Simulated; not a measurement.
# V_F in KF (Fm-3m), charge +1

How does the lattice of KF (Fm-3m) respond to V_F at charge +1, and which states lie at the filling edge? The model is a cell of 54 host atoms with 1 F taken out.

Program: an electronic-structure code. Level of theory: plane-wave PAW DFT, PBEsol and HSE06; relaxation and single points of a defect supercell at fixed charge in a uniform background. Results are calculated unless marked as measured.

## 1. The starting structure

The cell holds 53 atoms: 27 K and 26 F. Cell: a = 11.262 Å, b = 11.262 Å, c = 11.262 Å, α = 60.0°, β = 60.0°, γ = 60.0°. It derives from KF (space group Fm-3m). Nearest the centre at fractional (0.500, 0.500, 0.500): K28 at 2.65 Å, K32 at 2.65 Å, K44 at 2.65 Å, K34 at 2.65 Å, K50 at 2.65 Å, K46 at 2.65 Å, F12 at 3.75 Å, F24 at 3.75 Å. The cell carries charge +1.

As a file:

```xyz
53
Lattice="0.0000 7.9632 7.9632 7.9632 0.0000 7.9632 7.9632 7.9632 0.0000" Properties=species:S:1:pos:R:3 pbc="T T T"
K     0.0000    0.0000    0.0000
F     2.6544    2.6544    2.6544
K     2.6544    2.6544    0.0000
F     5.3088    5.3088    2.6544
K     5.3088    5.3088    0.0000
F     7.9632    7.9632    2.6544
K     2.6544    0.0000    2.6544
F     5.3088    2.6544    5.3088
K     5.3088    2.6544    2.6544
F     7.9632    5.3088    5.3088
K     7.9632    5.3088    2.6544
F    10.6177    7.9632    5.3088
K     5.3088    0.0000    5.3088
F     7.9632    2.6544    7.9632
K     7.9632    2.6544    5.3088
F    10.6177    5.3088    7.9632
K    10.6177    5.3088    5.3088
F    13.2721    7.9632    7.9632
K     0.0000    2.6544    2.6544
F     2.6544    5.3088    5.3088
K     2.6544    5.3088    2.6544
F     5.3088    7.9632    5.3088
K     5.3088    7.9632    2.6544
F     7.9632   10.6177    5.3088
K     2.6544    2.6544    5.3088
F     5.3088    5.3088    7.9632
K     5.3088    5.3088    5.3088
K     7.9632    7.9632    5.3088
F    10.6177   10.6177    7.9632
K     5.3088    2.6544    7.9632
F     7.9632    5.3088   10.6177
K     7.9632    5.3088    7.9632
F    10.6177    7.9632   10.6177
K    10.6177    7.9632    7.9632
F    13.2721   10.6177   10.6177
K     0.0000    5.3088    5.3088
F     2.6544    7.9632    7.9632
K     2.6544    7.9632    5.3088
F     5.3088   10.6177    7.9632
K     5.3088   10.6177    5.3088
F     7.9632   13.2721    7.9632
K     2.6544    5.3088    7.9632
F     5.3088    7.9632   10.6177
K     5.3088    7.9632    7.9632
F     7.9632   10.6177   10.6177
K     7.9632   10.6177    7.9632
F    10.6177   13.2721   10.6177
K     5.3088    5.3088   10.6177
F     7.9632    7.9632   13.2721
K     7.9632    7.9632   10.6177
F    10.6177   10.6177   13.2721
K    10.6177   10.6177   10.6177
F    13.2721   13.2721   13.2721
```

Known beforehand: the electronic dielectric constant, 2.02, and the static one, 6.21, from a response run on this crystal (DFPT, PBEsol) at that run's own cell.

The cell's shortest repeat is 11.3 Å.

## 2. Relaxing the atoms, PBEsol

Each atom starts 0.05 Å or so off its site in a random direction: a symmetric start keeps its symmetry, and would miss off-centre moves and Jahn–Teller distortions. Forces are taken at one point at (¼, ¼, ¼). The cell holds 1 electron fewer than the neutral one, with a uniform background that keeps it neutral on the whole.

File qp1.relax/input.yaml:

```yaml
crystal:
  lattice:
    - [0.0, 2.6544134, 2.6544134]
    - [2.6544134, 0.0, 2.6544134]
    - [2.6544134, 2.6544134, 0.0]
  atoms:
    - { symbol: K, position: [0.0, 0.0, 0.0] }
    - { symbol: F, position: [0.5, 0.5, 0.5] }
  supercell: [3, 3, 3]
  defects: [{ vacancy: 27 }]
total_charge: 1
basis:
  ecutwfc: 420
  xc_grid: 2
hamiltonian:
  xc: pbesol
  pseudopotentials: { kind: paw, paw: { folder: soft_1 }, xc_functional: pbe }
kpoints:
  mp_grid: { grid: [1, 1, 1], shift: [0.25, 0.25, 0.25] }
scf:
  occupations: { method: fixed }
  max_iter: 60
output:
  forces: true
  charged_corrections:
    epsilon: 2.02
    static_epsilon: 6.21
    defect_position: [0.5, 0.5, 0.5]
relax:
  f_tol: 0.02
  max_steps: 60
  random_displacement: { amplitude: 0.05, seed: 7425 }
checkpoint:
  write: "../qp1.relax.run"
  compress: false
  write_wavefunctions: true
  write_every: 100000
```

Launch:

```console
> dft run input.yaml --threads 4 --pin off --max-ram 14131MiB --backend cpu --events-out ev --progress --plain --runs-dir out
```

Numbers of over 12 decimals in the logs are rounded to 6 here.

Output:

```text
[... repeated set-up lines and file paths are left out, and long positions are rounded to six places ...]
Engine: dft, aarch64-unknown-linux-gnu
Pseudopotentials: kind: paw
Pseudopotential: K, paw, valence charge 9, recommended cutoff 420 eV (normal), soft_1/K.paw
Pseudopotential: F, paw, valence charge 7, recommended cutoff 420 eV (normal), soft_1/F.paw
Functional definition: PBEsol
  exchange = pbesol_x
  correlation = pbesol_c
Crystal: 53 atoms, lattice volume = 1009.949 Å³
Basis set: ecut = 420 eV, 19795 PW (Γ), exchange–correlation on 160×160×160 points (8 copies of the dense FFT grid, shifted against one another)
Bands: 265, of which v1, the nominal top of the filled ones, is band 212 counted from 1 (211 counted from 0)
Symmetry: 1 space group operations
k-points: 1
Non-local potential: K, projectors of the file, l = 0: 3, l = 1: 2, l = 2: 2
Non-local potential: F, projectors of the file, l = 0: 2, l = 1: 2, l = 2: 1
PAW form: soft (Blöchl's): semilocal exchange-correlation on the pseudo side does not see the compensation charge
PAW frozen core: K, regenerated for the run's functional, and the local potential with it (the file was generated under x = pbe(κ = 0.804, μ = 0.219515), c = pbe(β = 0.066725))
PAW frozen core: F, regenerated for the run's functional, and the local potential with it (the file was generated under x = pbe(κ = 0.804, μ = 0.219515), c = pbe(β = 0.066725))
PAW one-centre angular grid: K, 110 points (default); XC on 64 Gauss nodes
PAW one-centre angular grid: F, 110 points (default); XC on 64 Gauss nodes
Initial density: superposition of atomic densities (chi_scale 0.1, normalization cell, long waves kept (reshape's long-wave potential 0.41 eV rms))
Initial wavefunctions: pseudopotential atomic-orbital guess
Functional: x = pbesol(κ = 0.804, μ = 0.123457), c = pbesol(β = 0.046)
SCF iter   1: F=—  HF=-61908.197747 eV  |F-HF|=—  |Δ(HF+E_count)|=         —  Δρ=2.15e-1  dr2=4.24e2  ethr=3.10e-3  ⟨swp⟩=6.0  Hψ=765  notcnv=0  defer=51
preconditioner: auto → Resta (q_TF=auto, 2.361 Å⁻¹)  ε∞=3.2  [insulator: Δε(μ)=0.029 eV  Ē_g=15.052 eV  n_scr=228 (ndim 8)  ℏωp=22.5 eV  f_vac=0.000  ε∞_Penn≈3.2]
SCF iter   2: F=—  HF=-61836.604496 eV  |F-HF|=—  |Δ(HF+E_count)|=    7.16e1  Δρ=1.14e-1  dr2=7.31e1  ethr=3.10e-3  ⟨swp⟩=4.0  Hψ=773  notcnv=0  defer=49
SCF iter   3: F=—  HF=-61818.559678 eV  |F-HF|=—  |Δ(HF+E_count)|=    1.80e1  Δρ=2.74e-2  dr2=7.02e0  ethr=3.10e-3  ⟨swp⟩=3.0  Hψ=490  notcnv=0  defer=51
SCF iter   4: F=—  HF=-61817.811104 eV  |F-HF|=—  |Δ(HF+E_count)|=   7.49e-1  Δρ=9.18e-3  dr2=8.11e-1  ethr=1.66e-3  ⟨swp⟩=2.0  Hψ=488  notcnv=0  defer=51
SCF iter   5: F=—  HF=-61817.940635 eV  |F-HF|=—  |Δ(HF+E_count)|=   1.30e-1  Δρ=6.10e-3  dr2=2.28e-1  ethr=1.91e-4  ⟨swp⟩=3.0  Hψ=397  notcnv=0  defer=51
SCF iter   6: F=—  HF=-61817.919957 eV  |F-HF|=—  |Δ(HF+E_count)|=   2.07e-2  Δρ=1.63e-3  dr2=1.98e-2  ethr=5.37e-5  ⟨swp⟩=2.0  Hψ=451  notcnv=0  defer=51
SCF iter   7: F=—  HF=-61817.933003 eV  |F-HF|=—  |Δ(HF+E_count)|=   1.30e-2  Δρ=3.73e-4  dr2=1.80e-3  ethr=4.66e-6  ⟨swp⟩=3.0  Hψ=381  notcnv=0  defer=51
SCF iter   8: F=—  HF=-61817.938270 eV  |F-HF|=—  |Δ(HF+E_count)|=   5.27e-3  Δρ=1.25e-4  dr2=2.45e-4  ethr=4.25e-7  ⟨swp⟩=3.0  Hψ=380  notcnv=0  defer=51
SCF iter   9: F=—  HF=-61817.938480 eV  |F-HF|=—  |Δ(HF+E_count)|=   2.10e-4  Δρ=9.57e-5  dr2=8.25e-5  ethr=5.78e-8  ⟨swp⟩=2.0  Hψ=441  notcnv=0  defer=51
SCF iter  10: F=-61817.938482 eV  HF=-61817.938482 eV  |F-HF|=3.27e-7  |Δ(HF+E_count)|=   2.22e-6  Δρ=3.19e-5  dr2=8.79e-6  ethr=2.36e-9  ⟨swp⟩=2.0  Hψ=885  notcnv=0
SCF 1 converged in 10 iterations: F = -61817.938482 eV  dr2 = 8.79e-6
  greatest PAW one-centre occupation: 0.987 electrons in one spin orbital (limit 2), on the K atom at site 26 (counted from 0), in its partial waves of l = 0
relax step   1: F+E_penalty+E_count = -61817.93848158 eV  Δ(F+E_penalty+E_count) = +0.000e0 eV  max|allowed force component| = 8.247e-1 eV/Å  Δτ_max = 0.0000 Å  (10 SCF iters, dr2 threshold 1.00e-5 eV, accepted)
[... the SCF cycles and remarks between the steps are left out from here to the last step ...]
relax step   2: F+E_penalty+E_count = -61818.65120679 eV  Δ(F+E_penalty+E_count) = -7.127e-1 eV  max|allowed force component| = 2.215e-1 eV/Å  Δτ_max = 0.1949 Å  (7 SCF iters, dr2 threshold 4.25e-5 eV, accepted)
relax step   3: F+E_penalty+E_count = -61818.72479518 eV  Δ(F+E_penalty+E_count) = -7.359e-2 eV  max|allowed force component| = 6.096e-3 eV/Å  Δτ_max = 0.0519 Å  (6 SCF iters, dr2 threshold 3.07e-6 eV, accepted)
iter 1 solved again at ethr=6.44e-10 eV; its pass at ethr=3.10e-3 eV (dr2=2.73e-6 eV) is discarded
SCF iter   1: F=—  HF=-61818.724709 eV  |F-HF|=—  |Δ(HF+E_count)|=         —  Δρ=1.35e-5  dr2=2.73e-6  ethr=6.44e-10  ⟨swp⟩=1.0  Hψ=705  notcnv=0  defer=48
SCF iter   2: F=—  HF=-61818.724794 eV  |F-HF|=—  |Δ(HF+E_count)|=   8.56e-5  Δρ=8.20e-6  dr2=1.32e-6  ethr=6.44e-10  ⟨swp⟩=2.0  Hψ=365  notcnv=0  defer=48
SCF iter   3: F=—  HF=-61818.724796 eV  |F-HF|=—  |Δ(HF+E_count)|=   1.54e-6  Δρ=5.24e-6  dr2=1.89e-7  ethr=3.12e-10  ⟨swp⟩=2.0  Hψ=376  notcnv=0  defer=48
SCF iter   4: F=-61818.724796 eV  HF=-61818.724796 eV  |F-HF|=6.74e-9  |Δ(HF+E_count)|=   3.71e-9  Δρ=1.51e-6  dr2=1.09e-8  ethr=2.36e-11  ⟨swp⟩=3.0  Hψ=693  notcnv=0
SCF 4 converged in 4 iterations: F = -61818.724796 eV  dr2 = 1.09e-8
relax step   4: F+E_penalty+E_count = -61818.72479579 eV  Δ(F+E_penalty+E_count) = -6.074e-7 eV  max|allowed force component| = 6.130e-3 eV/Å  Δτ_max = 0.0000 Å  (4 SCF iters, accepted)
NSCF: frozen V_eff on 1 k-points
the band table was solved once a step of the walk had ended and its energy, with any forces and stress, was formed, with the checks that follow a solve (1124 applications of the Hamiltonian). They found nothing against the state; [...]
SCF converged after 4 iterations
Free energy (F): -61818.724796 eV
Harris-Foulkes:  -61818.724796 eV  (|F-HF|=6.74e-9)
Internal energy: -61818.724796 eV  (E = F + TS)
E sigma→0 (E₀):  -61818.724796 eV
Fermi energy:    1.489869 eV
--- Per-component energies (eV) ---
  E_band       = -3303.263568
  E_kinetic    = 12030.375948
  E_local      = -29969.146463  (includes V_loc(G=0)·N_el)
  E_nonlocal   = 2635.683528
  E_hartree    = 10847.227587
  E_xc         = -5608.228365
  E_vxc        = -7010.536469  (∫ρ·V_xc dr)
  E_paw        = -25717.075666  (= ΣΔE_a)
  E_vpaw       = -2684.117612  (= ΣTr[D̂ρ^β])
  E_aug_tail   = 0.018002  (compensation charges beyond the density's cutoff)
  E_ewald      = -26041.595778
  E_core_change = 4.016412  (= ΣΔE_core)
  E_smearing   = -0.000000  (= −TS)
  E_closure    = 0.000000  (closes the sum)
  E_deformation_potential = 12.965376  (in the stress; not in F)
  Σ components = -61818.724796   (vs F -61818.724796, Δ=0.00e0)
--- Forces (eV/Å), atoms counted from 1 ---
  atom   1  K     -0.00170456     0.00190689    -0.00081128
  atom   2  F     -0.00053882     0.00043230     0.00028614
  [... 9 atoms left out ...]
  atom  12  F      0.00152298     0.00176845    -0.00158550
  [... 3 atoms left out ...]
  atom  16  F      0.00048842    -0.00010607     0.00053615
  [... 11 atoms left out ...]
  atom  28  K      0.00149623    -0.00111359    -0.00156100
  atom  29  F     -0.00124770    -0.00141905     0.00196858
  [... 1 atom left out ...]
  atom  31  F     -0.00269011    -0.00089595    -0.00082198
  atom  32  K      0.00215119    -0.00053033     0.00002848
  [... 1 atom left out ...]
  atom  34  K      0.00228072     0.00255426     0.00028224
  [... 9 atoms left out ...]
  atom  44  K     -0.00197367    -0.00007949    -0.00145965
  [... 1 atom left out ...]
  atom  46  K     -0.00150657     0.00204091    -0.00212797
  [... 3 atoms left out ...]
  atom  50  K     -0.00202501     0.00066576     0.00139896
  [... 3 atoms left out ...]
  max |Σ_I F_I| component: 1.28e-5 eV/Å
--- Charged-cell corrections in eV (Makov–Payne, q = +1.000 e, ε = 6.210) ---
  F (periodic)     = -61818.724796  (uncorrected; the corrections below are reported, never added to it)
  E_corr1          = +0.333762  (monopole, q²α_M/2εL)
  F Makov-Payne    = -61818.391034  (F + E_corr1; no measured alignment; for a localised charge, not one spread in a band: unchecked)
  no potential alignment in this run, which stands beside a crystal: run the host's input off dft write-host-input, and read the two finished runs by dft place-levels (neither reads a slab, a wire or a sheet, whose cell leaves a vacuum)
--- Band table (eV) ---
  k-point 0: bands = ["-24.6108", "-24.5919", "-24.5903", "-24.5898", [... 257 left out ...] "11.8585", "11.9573", "11.9634", "11.9635"]
--- Relaxed structure (4 steps of the walk, 4 accepted, 0 SCFs on fresh bases) ---
  F+E_penalty+E_count = -61818.72479579 eV   max|allowed force component| = 6.130e-3 eV/Å
  atoms:
    - { symbol: K, position: [-0.000395, 0.000431, -0.000439] }
    - { symbol: F, position: [0.165863, 0.166642, 0.165843] }
    [... 9 atoms left out ...]
    - { symbol: F, position: [0.173050, 0.500284, 0.826128] }
    [... 3 atoms left out ...]
    - { symbol: F, position: [0.172767, 0.827120, 0.499550] }
    [... 11 atoms left out ...]
    - { symbol: K, position: [0.321764, 0.321828, 0.677745] }
    - { symbol: F, position: [0.499564, 0.500332, 0.826547] }
    [... 1 atom left out ...]
    - { symbol: F, position: [0.499617, 0.827139, 0.172953] }
    - { symbol: K, position: [0.321393, 0.678427, 0.321378] }
    [... 1 atom left out ...]
    - { symbol: K, position: [0.321385, 0.678658, 0.677650] }
    [... 9 atoms left out ...]
    - { symbol: K, position: [0.677972, 0.322186, 0.321346] }
    [... 1 atom left out ...]
    - { symbol: K, position: [0.677882, 0.322261, 0.677861] }
    [... 3 atoms left out ...]
    - { symbol: K, position: [0.677862, 0.678656, 0.321468] }
    [... 3 atoms left out ...]
```

The job ended after 49 s (4 threads of Arm Neoverse V1, shared host; peak memory 1.7 GiB; 3.1 min of CPU time).

Step by step:

| step | energy less that of the first step (eV) | largest force component (eV/Å) |
| --- | --- | --- |
| 1 | 0.0000 | 0.8247 |
| 2 | -0.7127 | 0.2215 |
| 3 | -0.7863 | 0.0061 |
| 4 | -0.7863 | 0.0061 |

The atoms that moved most (Å, from the sites as typed, ahead of the random displacement, the mean shift of all atoms taken out):

| atom | dx | dy | dz | length |
| --- | --- | --- | --- | --- |
| K50 | 0.002 | 0.000 | 0.185 | 0.185 |
| K32 | -0.001 | -0.185 | -0.001 | 0.185 |
| K46 | 0.002 | 0.184 | 0.001 | 0.184 |
| K34 | 0.184 | -0.002 | 0.001 | 0.184 |
| K28 | -0.003 | 0.002 | -0.183 | 0.183 |
| K44 | -0.183 | 0.000 | 0.002 | 0.183 |
| F12 | -0.054 | -0.001 | 0.053 | 0.076 |
| F39 | 0.054 | -0.053 | 0.001 | 0.076 |

The largest force component ends at 0.0061 eV/Å, within the tolerance of 0.02 eV/Å. The energy fell by 0.79 eV, counted from the randomly displaced start.

The atoms nearest to the centre after the run:

| atom | distance (Å) |
| --- | --- |
| K46 | 2.833 |
| K34 | 2.837 |
| K28 | 2.838 |
| K44 | 2.839 |
| K50 | 2.839 |
| K32 | 2.845 |
| F39 | 3.675 |
| F29 | 3.677 |
| F12 | 3.677 |
| F24 | 3.679 |
| F45 | 3.680 |
| F43 | 3.683 |
| F33 | 3.683 |
| F31 | 3.684 |
| F22 | 3.684 |
| F26 | 3.684 |

(Part 1 of 2 ends here.)

[Logs are printed without paths, hosts, clocks, repeated set-up lines and the standing remarks that a program may print on its own settings, such as how far it seeks lower states.]

[Hosts, paths, dates, database ids (printed as entryN), source tags and the programs' standing remarks are cut or masked in the printed files.]

[A defect's name tells the site on which it was built; relaxed atoms can leave that site.]

[For some hosts the program warned that the k-mesh of the response run may be too coarse for force constants and the static dielectric constant; such warnings are not shown here.]
